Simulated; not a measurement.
**EuGa4: easy axis and its convergence**

Spin–orbit coupling ties the moments of EuGa4 to the lattice. Along which direction, and how strongly?

Main program and level: unnamed code; LDA with U = 6 eV on Eu f; plane-wave spin-polarised DFT, collinear, default PAW files, self-consistent single point.

This is a report of a sequence of runs, with most program output left out.

The database entry behind the starting cell differs from later determinations by our own check (about 0.5 % long), so it need not match the best structure at ambient conditions.

### Step 1. Set-up

It takes space group I4/mmm (No. 139, tetragonal). Conventional cell: a = 4.420 Å, b = 4.420 Å, c = 10.720 Å, α = 90.00°, β = 90.00°, γ = 90.00°. Nearest to Eu lie 16 Ga at 3.38 to 3.47 Å. Ga has 8 Ga at 2.61 to 3.13 Å and 4 Eu at 3.47 Å nearest. Nearest to Ga lie 5 Ga at 2.57 to 2.61 Å and 4 Eu at 3.38 Å. Farther neighbours are not listed.

### Step 2. Self-consistent state

The anisotropy is taken about the antiferromagnetic state from the start «antiferro q=(1/2,1/2,1/2) +−», the lowest with moments of 3 typed orders that finished (1 did not); other orders were not tried. Wavevectors q are in fractions of the reciprocal vectors of the smallest cell of the crystal, not of the conventional one.

File input.yaml:

```yaml
crystal:
  lattice:
    - [-4.42, 4.42, 10.72]
    - [0.0, 0.0, 10.72]
    - [0.0, 4.42, 0.0]
  atoms:
    - { symbol: Eu, position: [0.0, 0.0, 0.0], spin: 7.0 }
    - { symbol: Eu, position: [0.5, 0.0, 0.0], spin: -7.0 }
    - { symbol: Ga, position: [0.0, 0.25, 0.5] }
    - { symbol: Ga, position: [0.5, 0.25, 0.5] }
    - { symbol: Ga, position: [0.5, 0.75, 0.5] }
    - { symbol: Ga, position: [0.0, 0.75, 0.5] }
    - { symbol: Ga, position: [0.0, 0.38, 0.0] }
    - { symbol: Ga, position: [0.5, 0.38, 0.0] }
    - { symbol: Ga, position: [0.0, 0.62, 0.0] }
    - { symbol: Ga, position: [0.5, 0.62, 0.0] }
magnetization:
  spin_polarized: true
kpoints:
  mp_grid: { grid: [7, 14, 14] }
hamiltonian:
  xc: lda
  hubbard: { sites: [{ species: Eu, l: f, u_eff: 6.0 }] }
scf:
  occupations: { method: fermi_dirac, width: 0.15 }
  lower_state_search: "off"
checkpoint:
  write: ground.run
  compress: false
  write_wavefunctions: false
  write_every: 100000
```

On the command line:

```bash
> dft run input.yaml --threads 4 --pin off --max-ram 8192MiB --backend cpu --events-out ev --progress --plain --runs-dir out
```

Wall time 2.1 min (4 threads of Arm Neoverse V2, shared host); peak memory 4 GiB.

Site moment by atom:

| atom | site moment (μB) |
| --- | --- |
| Eu1 | 6.95 |
| Eu2 | -6.95 |
| Ga3 | 0.00 |
| Ga4 | 0.00 |
| Ga5 | 0.00 |
| Ga6 | 0.00 |
| Ga7 | 0.00 |
| Ga8 | 0.00 |
| Ga9 | 0.00 |
| Ga10 | 0.00 |

### Step 3. Anisotropy on a 9×18×18 mesh

Without spin–orbit coupling the computed energy does not depend on the moments' direction. This run adds it in second variation and turns the moments along several directions.

input.yaml, as its differences from that of step 2:

```diff
@@ -26,6 +26,8 @@
   lower_state_search: "off"
+output:
+  eigenstates:
+    nscf_kmesh: { grid: [9, 18, 18] }
+    top_band: c207
+    magnetocrystalline_anisotropy: {}
 checkpoint:
-  write: ground.run
-  compress: false
-  write_wavefunctions: false
-  write_every: 100000
+  read: ground.run
```

Run time: 25 min. Hardware: 4 threads; peak memory 5.8 GiB.

Numbers from this step:

```yaml
free_energy: -46791.2462 eV
symmetry_operations: 16
final_state: antiferromagnetic
electrons_in_the_hubbard_shells: 6.976, 6.976 electrons
kernel_scale: 1.004
goldstone_residual: 0.008915
uniaxial_constants_k1_k2: 0.1013, -0.001995 meV
k1_k2_by_tetrahedra: 0.1303, -0.002811 meV
```

Force theorem, second variation; meV a cell from the first direction. Anisotropy, by row:

| x | y | z | energy (meV) | energy tetrahedra (meV) | beyond first order (meV) | spread (meV) | spread tetrahedra (meV) | on atom Eu1 (meV) | on atom Eu2 (meV) | on atom Ga3 (meV) | on atom Ga4 (meV) | on atom Ga5 (meV) |
| --- | --- | --- | --- | --- | --- | --- | --- | --- | --- | --- | --- | --- |
| 0 | 0 | 1 | 0 | 0 | 0.4223 | 0 | 0 | 0 | 0 | 0 | 0 | 0 |
| -0.7071 | 0.7071 | 0 | 0.09791 | 0.1263 | 0.3252 | 0.02846 | 0.1 | 0.05144 | 0.05144 | 0.00503 | 0.00503 | 0.00503 |
| -1 | 0 | 0 | 0.1007 | 0.1286 | 0.3245 | 0.02963 | 0.09977 | 0.05434 | 0.05434 | 0.004889 | 0.004889 | 0.004889 |
| -0.5 | 0.5 | 0.7071 | 0.04981 | 0.06416 | 0.2788 | 0.01501 | 0.05515 | 0.02574 | 0.02574 | 0.002664 | 0.002664 | 0.002664 |

Energies count from the first direction. The columns «spread» are the scatter between sub-meshes. A cell here is the cell of the run, with 10 atoms. «Beyond first order» is the run's estimate of what its approximation leaves out. The last columns give the parts found on single atoms (the first five of 10), which need not add up to the whole.

The directions spread over 0.101 meV a cell, the easiest of those tried, (0.00, 0.00, 1.00), lying 0° from the conventional c axis. The largest of the run's measures of uncertainty (scatter between sub-meshes where computed, gap between the sums, terms beyond first order) is 0.422 meV.

### Step 4. Anisotropy on a 6×12×12 mesh

Differences of this size are sensitive to the sampling, so the pass is repeated on another mesh.

input.yaml, as its differences from that of step 3:

```diff
@@ -28,3 +28,3 @@
   eigenstates:
-    nscf_kmesh: { grid: [9, 18, 18] }
+    nscf_kmesh: { grid: [6, 12, 12] }
     top_band: c207
```

Elapsed: 8 min, on 4 threads; peak memory 4.7 GiB.

Numbers from this step:

```
free energy                     : -46791.2462 eV
symmetry operations             : 16
final state                     : antiferromagnetic
electrons in the Hubbard shells : 6.976, 6.976 electrons
kernel scale                    : 1.004
Goldstone residual              : 0.008909
uniaxial constants K1, K2       : 0.09733, -0.001970 meV
K1, K2 by tetrahedra            : 0.1422, -0.005088 meV
```

Force theorem, second variation; meV a cell from the first direction. Anisotropy, by row:

| x | y | z | energy (meV) | energy tetrahedra (meV) | beyond first order (meV) | spread (meV) | spread tetrahedra (meV) | on atom Eu1 (meV) | on atom Eu2 (meV) | on atom Ga3 (meV) | on atom Ga4 (meV) | on atom Ga5 (meV) |
| --- | --- | --- | --- | --- | --- | --- | --- | --- | --- | --- | --- | --- |
| 0 | 0 | 1 | 0 | 0 | 0.4239 | 0 | 0 | 0 | 0 | 0 | 0 | 0 |
| -0.7071 | 0.7071 | 0 | 0.09393 | 0.135 | 0.3259 | 0.09053 | 0.1489 | 0.04951 | 0.04951 | 0.005102 | 0.005102 | 0.005102 |
| -1 | 0 | 0 | 0.09678 | 0.1393 | 0.3252 | 0.09599 | 0.158 | 0.05244 | 0.05244 | 0.00496 | 0.00496 | 0.00496 |
| -0.5 | 0.5 | 0.7071 | 0.04781 | 0.06929 | 0.2792 | 0.0468 | 0.09565 | 0.02478 | 0.02478 | 0.002702 | 0.002702 | 0.002702 |

The directions spread over 0.0968 meV a cell, the easiest of those tried, (0.00, 0.00, 1.00), lying 0° from the conventional c axis. The largest of the run's measures of uncertainty (scatter between sub-meshes where computed, gap between the sums, terms beyond first order) is 0.424 meV.

### Step 5. The meshes together

| mesh | range of energies (meV a cell) | easiest, from c (°) | time |
| --- | --- | --- | --- |
| 6×12×12 | 0.0968 | 0 | 8 min |
| 9×18×18 | 0.101 | 0 | 25 min |

### Step 6. Summary of results

```yaml
spread_of_the_directions_energies: 0.101 meV a cell
largest_measure_of_uncertainty: 0.422 meV
```

**Reading.** The easy direction is not determined: the directions spread over 0.101 meV a cell, while its error estimate, its scatter between sub-meshes or the gap between its two sums reaches 0.422 meV. Between the last two meshes the direction of the smeared sum stays and the size goes from 0.0968 to 0.101 meV.

To bear in mind: The dipole–dipole energy is not included. The cell is a database entry; whether it is the phase that this substance takes at low temperature was not checked, so the results belong to this structure alone. The program's own search for lower states was off in the run that this rests on. The 4f shell is half filled, so it carries no orbital moment to first order.

[Logs and program files are shortened in this print: banners, set-up blocks, solver, clock and traceback lines can be left out without a mark of their own.]

[Logs are printed without paths, hosts, clocks, repeated set-up lines and the standing remarks that a program may print on its own settings, such as how far it seeks lower states.]

[Hosts, paths, dates, database ids (printed as entryN), source tags and the programs' standing remarks are cut or masked in the printed files.]

[Where a cell is said to come from a database of computed structures, the database is the Materials Project.]
